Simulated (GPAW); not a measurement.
**Optical spectrum of BaTiO3, level by level**

Settings are changed, step by step, from a base run on BaTiO3. The cell comes from an older database entry, whose edges can differ from later determinations, mostly by under a per cent.

Method: DFT, PBE, plane-wave PAW (GPAW data sets), scalar-relativistic, RPA, optical limit, in GPAW 26.7.0.

Most raw output is cut from this account.

The database entry behind the starting cell differs from later determinations by our own check (c/a about 0.6 % short), so it need not match the best structure at ambient conditions.

**1. The structure**

Symmetry: P4mm, No. 99, tetragonal system. Conventional cell: a = 4.000 Å, b = 4.000 Å, c = 4.018 Å, α = 90.00°, β = 90.00°, γ = 90.00°. Ba has 12 O at 2.79 to 2.88 Å nearest. Nearest to Ti lie 6 O at 1.89 to 2.13 Å. Nearest to O lie 2 Ti at 2.00 Å and 4 Ba at 2.79 to 2.88 Å. Nearest to O lie 2 Ti at 1.89 to 2.13 Å and 4 Ba at 2.83 Å. Farther neighbours and most contacts between anions are not listed.

Structure file:

```xyz
5
Lattice="3.9998 0.0000 0.0000 0.0000 3.9998 0.0000 0.0000 0.0000 4.0180" Properties=species:S:1:pos:R:3 pbc="T T T"
Ba    0.0000    0.0000    0.0000
Ti    1.9999    1.9999    1.9688
O     0.0000    1.9999    2.0773
O     1.9999    0.0000    2.0773
O     1.9999    1.9999    0.0763
```

**2. Bands for the response**

The response needs many more empty bands than the density does.

This step: DFT, PBE, plane-wave PAW (GPAW data sets), scalar-relativistic, bands at fixed density (GPAW 26.7.0).

Contents of nscf.py:

```python
from ase.dft.bandgap import bandgap
from gpaw import GPAW, FermiDirac

calc = GPAW('gs.gpw').fixed_density(kpts={'size': (8, 8, 8), 'gamma': True}, nbands=62, convergence={'bands': 56},
                                    occupations=FermiDirac(0.001), txt='nscf.txt')
print('gap (eV)', bandgap(calc, output=None)[0])
print('direct gap (eV)', bandgap(calc, direct=True, output=None)[0])
print('top band over the Fermi level (eV)', min(calc.get_eigenvalues(kpt=k)[55] for k in range(len(calc.get_ibz_k_points()))) - calc.get_fermi_level())
calc.write('full.gpw', mode='all')
```

On the command line:

```sh
$ OMP_NUM_THREADS=1 python nscf.py
```

Wall time 3 min (1 thread of Arm Neoverse V2, shared host); peak memory 0.35 GiB.

Read-outs, printed or worked out from the files:

```
gap on the k-mesh      : 1.810 eV
direct gap on the mesh : 2.083 eV
```

**3. Dielectric function, RPA**

Local fields let the induced charge screen the field inside the cell, which as a rule lowers ε, most along directions where the density is uneven.

This step: DFT, PBE, plane-wave PAW (GPAW data sets), scalar-relativistic, RPA, optical limit (GPAW 26.7.0).

Contents of df.py:

```python
from gpaw.response.df import DielectricFunction

df = DielectricFunction('full.gpw', frequencies={'type': 'nonlinear', 'domega0': 0.03, 'omega2': 8},
                        ecut=70,
                        eta=0.12,
                        nbands=56,
                        txt='df.txt')
for direction in ['x', 'z']:
    df.get_dielectric_function(xc='RPA', direction=direction, filename=f'df_{direction}.csv')
```

On the command line:

```sh
$ OMP_NUM_THREADS=1 python df.py
```

Wall time 31 s (1 thread); peak memory 0.46 GiB.

This step gave:

* electronic dielectric constant ε∞, mean over x, y and z (by symmetry where fewer were run): 5.815
* main peak of Im epsilon, first axis: 4.087 eV

Values under the direct gap are tails of Lorentzian lines. Im ε against photon energy; read off at these points:

```csv
photon energy (eV),E ∥ x,E ∥ z
0.00,0,0
0.50,0.0264,0.0193
1.00,0.0606,0.0427
1.50,0.122,0.0783
2.00,0.401,0.157
2.50,1.41,0.586
3.00,3.30,1.84
3.50,5.29,4.15
4.00,7.16,6.20
4.07,7.53,6.46
4.50,5.74,5.81
5.00,3.80,4.07
5.50,2.71,3.20
6.00,3.13,2.94
6.50,2.91,3.28
7.00,4.26,4.59
7.21,4.81,5.29
7.50,4.07,4.61
8.00,3.48,3.57
8.50,4.51,4.76
9.00,4.56,4.94
9.50,3.66,3.83
10.00,3.71,3.72
10.50,4.02,3.83
11.00,2.58,2.58
11.50,2.33,2.29
12.00,1.77,1.85
12.50,1.29,1.29
13.00,0.864,0.872
13.50,0.710,0.745
```

The most distinct maxima of the Im ε (E ∥ x) lie at 4.07, 7.21 and 9.02 eV, the highest at 4.07 eV. 

**4. Scissors of 2 eV**

The gap is opened by hand; the transitions move up and the static response falls.

Edit df.py of step 3 so:

```diff
@@ -6,2 +6,3 @@
                         nbands=56,
+                        eshift=2,
                         txt='df.txt')
```

On the command line:

```sh
$ OMP_NUM_THREADS=1 python df.py
```

The job ended after 31 s (1 thread; peak memory 0.47 GiB).

Read-outs, printed or worked out from the files:

```
electronic dielectric constant ε∞, mean over x, y and z (by symmetry where fewer were run) : 4.643
main peak of Im epsilon, first axis                                                        : 6.089 eV
```

The runs together, line E ∥ x. The Im ε, E ∥ x by photon energy; read off at these points:

```csv
photon energy (eV),base run,scissors of 2 eV
0.00,0,0
0.50,0.0264,0.00758
1.00,0.0606,0.0158
1.50,0.122,0.0255
2.00,0.401,0.0378
2.50,1.41,0.0554
3.00,3.30,0.0836
3.50,5.29,0.141
4.00,7.16,0.419
4.07,7.53,0.547
4.50,5.74,1.44
5.00,3.80,3.32
5.50,2.71,5.29
6.00,3.13,7.18
6.07,3.07,7.56
6.50,2.91,5.79
7.00,4.26,3.83
7.21,4.81,3.43
7.50,4.07,2.73
8.00,3.48,3.15
8.50,4.51,2.93
9.00,4.56,4.28
9.22,4.21,4.82
9.50,3.66,4.08
10.00,3.71,3.49
10.50,4.02,4.51
11.00,2.58,4.56
11.50,2.33,3.66
12.00,1.77,3.72
12.50,1.29,4.06
13.00,0.864,2.59
13.50,0.710,2.35
```

ε∞ goes from 5.81 to 4.64 and the main peak goes from 4.09 to 6.09 eV, at about the same cost with the bands' step included (this step alone took 31 s, against 31 s).

The most distinct maxima of the Im ε, E ∥ x (base run) lie at 4.07, 7.21 and 9.02 eV, the highest at 4.07 eV. 

**5. Scissors of 3 eV**

Edit df.py of step 4 so:

```diff
@@ -6,3 +6,3 @@
                         nbands=56,
-                        eshift=2,
+                        eshift=3,
                         txt='df.txt')
```

On the command line:

```sh
$ OMP_NUM_THREADS=1 python df.py
```

Wall time 32 s (1 thread); peak memory 0.47 GiB.

This step gave:

* electronic dielectric constant ε∞, mean over x, y and z (by symmetry where fewer were run): 4.276
* main peak of Im epsilon, first axis: 7.095 eV

The runs together, line E ∥ x. The Im ε, E ∥ x by photon energy; read off at these points:

```csv
photon energy (eV),base run,scissors of 3 eV
0.000,0,0
0.250,0.0128,0.00244
0.500,0.0264,0.00491
0.750,0.0419,0.00745
1.000,0.0606,0.0101
1.250,0.0854,0.0129
1.500,0.122,0.0159
1.750,0.189,0.0192
2.000,0.401,0.0227
2.250,0.782,0.0268
2.500,1.41,0.0314
2.750,2.40,0.0367
3.000,3.30,0.0429
3.250,3.74,0.0504
3.500,5.29,0.0598
3.750,4.98,0.0716
4.000,7.16,0.0875
4.068,7.53,0.0927
4.250,7.19,0.110
4.500,5.74,0.144
4.750,4.13,0.210
5.000,3.80,0.423
5.250,3.23,0.806
5.500,2.71,1.44
5.750,2.53,2.44
6.000,3.13,3.32
6.250,3.12,3.78
6.500,2.91,5.30
6.750,3.88,5.04
7.000,4.26,7.17
7.097,4.39,7.59
7.210,4.81,7.29
7.250,4.78,7.25
7.500,4.07,5.80
7.750,3.65,4.18
8.000,3.48,3.83
8.250,3.93,3.28
8.500,4.51,2.75
8.750,4.34,2.57
9.000,4.56,3.15
9.250,4.08,3.13
9.500,3.66,2.93
9.750,3.73,3.89
10.000,3.71,4.29
10.250,3.46,4.78
10.448,4.07,4.25
10.500,4.02,4.07
10.750,2.92,3.66
11.000,2.58,3.50
11.250,2.69,3.94
11.500,2.33,4.50
11.750,2.25,4.36
12.000,1.77,4.56
12.250,1.44,4.08
12.500,1.29,3.67
12.750,0.998,3.74
13.000,0.864,3.73
13.250,0.840,3.47
13.500,0.710,4.03
13.750,0.698,2.93
```

ε∞ goes from 5.81 to 4.28 and the main peak goes from 4.09 to 7.09 eV, at about the same cost with the bands' step included (this step alone took 32 s, against 31 s).

**6. ALDA kernel**

ALDA on top of RPA lets exchange and correlation respond too.

This step: DFT, PBE, plane-wave PAW (GPAW data sets), scalar-relativistic, linear-response TDDFT with the ALDA kernel, optical limit (GPAW 26.7.0).

Contents of df.py:

```python
from gpaw.response.df import DielectricFunction

df = DielectricFunction('full.gpw', frequencies={'type': 'nonlinear', 'domega0': 0.03, 'omega2': 8},
                        ecut=70,
                        eta=0.12,
                        nbands=56,
                        txt='df.txt')
for direction in ['x', 'z']:
    df.get_dielectric_function(xc='ALDA', direction=direction, filename=f'df_{direction}.csv')
```

On the command line:

```sh
$ OMP_NUM_THREADS=1 python df.py
```

The job ended after 47 s (1 thread; peak memory 1.2 GiB).

Numbers from this step:

| Item | Value |
| --- | --- |
| electronic dielectric constant ε∞, mean over x, y and z (by symmetry where fewer were run) | 5.916 |
| main peak of Im epsilon, first axis | 4.083 eV |

The runs together, line E ∥ x. The Im ε, E ∥ x by photon energy; read off at these points:

```csv
photon energy (eV),base run,ALDA kernel
0.00,0,0
0.50,0.0264,0.0270
1.00,0.0606,0.0619
1.50,0.122,0.125
2.00,0.401,0.408
2.50,1.41,1.44
3.00,3.30,3.37
3.50,5.29,5.43
4.00,7.16,7.39
4.07,7.53,7.75
4.50,5.74,5.79
5.00,3.80,3.84
5.50,2.71,2.72
6.00,3.13,3.15
6.50,2.91,2.96
7.00,4.26,4.33
7.21,4.81,4.89
7.50,4.07,4.13
8.00,3.48,3.58
8.50,4.51,4.64
9.00,4.56,4.61
9.50,3.66,3.69
10.00,3.71,3.75
10.50,4.02,3.98
11.00,2.58,2.56
11.50,2.33,2.25
12.00,1.77,1.70
12.50,1.29,1.25
13.00,0.864,0.863
13.50,0.710,0.729
```

ε∞ goes from 5.81 to 5.92 and the main peak hardly moves (4.087 to 4.083 eV), at about the same cost with the bands' step included (this step alone took 47 s, against 31 s).

**7. ALDA kernel with scissors of 0.5 eV**

Edit df.py of step 6 so:

```diff
@@ -6,2 +6,3 @@
                         nbands=56,
+                        eshift=0.5,
                         txt='df.txt')
```

On the command line:

```sh
$ OMP_NUM_THREADS=1 python df.py
```

The job ended after 42 s (1 thread; peak memory 1.2 GiB).

Numbers from this step:

```
electronic dielectric constant ε∞, mean over x, y and z (by symmetry where fewer were run) : 5.530
main peak of Im epsilon, first axis                                                        : 4.584 eV
```

The runs together, line E ∥ x. Table of Im ε, E ∥ x by photon energy; read off at these points:

```csv
photon energy (eV),base run,ALDA kernel with scissors of 0.5 eV
0.00,0,0
0.50,0.0264,0.0183
1.00,0.0606,0.0402
1.50,0.122,0.0719
2.00,0.401,0.133
2.50,1.41,0.415
3.00,3.30,1.45
3.50,5.29,3.38
4.00,7.16,5.43
4.07,7.53,5.30
4.50,5.74,7.40
4.56,5.29,7.74
5.00,3.80,5.80
5.50,2.71,3.84
6.00,3.13,2.73
6.50,2.91,3.16
7.00,4.26,2.96
7.21,4.81,3.69
7.50,4.07,4.32
7.73,3.64,4.89
8.00,3.48,4.12
8.50,4.51,3.57
9.00,4.56,4.63
9.50,3.66,4.61
10.00,3.71,3.68
10.50,4.02,3.75
11.00,2.58,3.97
11.50,2.33,2.56
12.00,1.77,2.26
12.50,1.29,1.71
13.00,0.864,1.26
13.50,0.710,0.865
```

ε∞ goes from 5.81 to 5.53 and the main peak goes from 4.09 to 4.58 eV, at about the same cost with the bands' step included (this step alone took 42 s, against 31 s). Kernel and scissors change together here, so their effects are mixed.

**8. ALDA kernel with scissors of 1 eV**

The adiabatic LDA kernel adds short-range exchange and correlation to the response; in crystals it binds no excitons.

Edit df.py of step 7 so:

```diff
@@ -6,3 +6,3 @@
                         nbands=56,
-                        eshift=0.5,
+                        eshift=1,
                         txt='df.txt')
```

On the command line:

```sh
$ OMP_NUM_THREADS=1 python df.py
```

Wall time 46 s (1 thread); peak memory 1.2 GiB.

Numbers from this step:

```
electronic dielectric constant ε∞, mean over x, y and z (by symmetry where fewer were run) : 5.212
main peak of Im epsilon, first axis                                                        : 5.084 eV
```

The runs together, line E ∥ x. Table of Im ε, E ∥ x by photon energy; read off at these points:

```csv
photon energy (eV),base run,ALDA kernel with scissors of 1 eV
0.00,0,0
0.50,0.0264,0.0132
1.00,0.0606,0.0283
1.50,0.122,0.0479
2.00,0.401,0.0781
2.50,1.41,0.138
3.00,3.30,0.419
3.50,5.29,1.46
4.00,7.16,3.39
4.07,7.53,3.62
4.50,5.74,5.43
5.00,3.80,7.40
5.08,3.81,7.77
5.50,2.71,5.81
6.00,3.13,3.85
6.50,2.91,2.72
7.00,4.26,3.16
7.21,4.81,3.11
7.50,4.07,2.96
8.00,3.48,4.34
8.21,3.72,4.89
8.50,4.51,4.12
9.00,4.56,3.58
9.50,3.66,4.62
10.00,3.71,4.60
10.50,4.02,3.69
11.00,2.58,3.75
11.50,2.33,3.98
12.00,1.77,2.56
12.50,1.29,2.25
13.00,0.864,1.71
13.50,0.710,1.26
```

ε∞ goes from 5.81 to 5.21 and the main peak goes from 4.09 to 5.08 eV, at about the same cost with the bands' step included (this step alone took 46 s, against 31 s). Kernel and scissors change together here, so their effects are mixed.

**9. Cost and result**

Times include the step that made the bands; memory is that of the last step alone.

Times are for 1 thread of Arm Neoverse V2, shared host. The runs compared:

```csv
no.,run,"electronic dielectric constant ε∞, mean over x, y and z (by symmetry where fewer were run)","main peak of Im epsilon, first axis (eV)",time,memory (GiB)
1,"dielectric function, RPA",5.815,4.087,3.6 min,0.46
2,scissors of 2 eV,4.643,6.089,3.5 min,0.47
3,scissors of 3 eV,4.276,7.095,3.6 min,0.47
4,ALDA kernel,5.916,4.083,3.8 min,1.2
5,ALDA kernel with scissors of 0.5 eV,5.530,4.584,3.7 min,1.2
6,ALDA kernel with scissors of 1 eV,5.212,5.084,3.8 min,1.2
```

**10. What came out**

| Item | Value |
| --- | --- |
| electronic dielectric constant ε∞, mean over x, y and z (by symmetry where fewer were run) (RPA) | 5.81 |
| main peak of Im epsilon, first axis | 4.09 eV |

ε∞ moves most in “scissors of 3 eV” (-26 %), “scissors of 2 eV” (-20 %) and “ALDA kernel with scissors of 1 eV” (-10 %). On the mesh the gap is 1.81 eV and the least direct gap 2.08 eV, so on this mesh the band edges lie at different points. Across the runs of step 9 the electronic dielectric constant ε∞, mean over x, y and z (by symmetry where fewer were run) runs from 4.28 (scissors of 3 eV) to 5.92 (ALDA kernel). In the base spectrum excitons and phonon-assisted transitions are missing; PBE gaps are as a rule too small, which pulls the onset down and ε∞ up. Spin-orbit coupling is left out although heavy atoms are present. The sum runs over mesh points, so small or evenly spaced maxima can still be ripples of the mesh. In this version of GPAW the matrix elements of the optical limit are incomplete, which can lower ε − 1 by up to a tenth where first-row anions or d states rule, and shift it by more in d metals.

[Machine, clock and banner lines and Python warnings are left out of the logs.]

[Logs are printed without paths, hosts, clocks, repeated set-up lines and the standing remarks that a program may print on its own settings, such as how far it seeks lower states.]

[Hosts, paths, dates, database ids (printed as entryN), source tags and the programs' standing remarks are cut or masked in the printed files.]
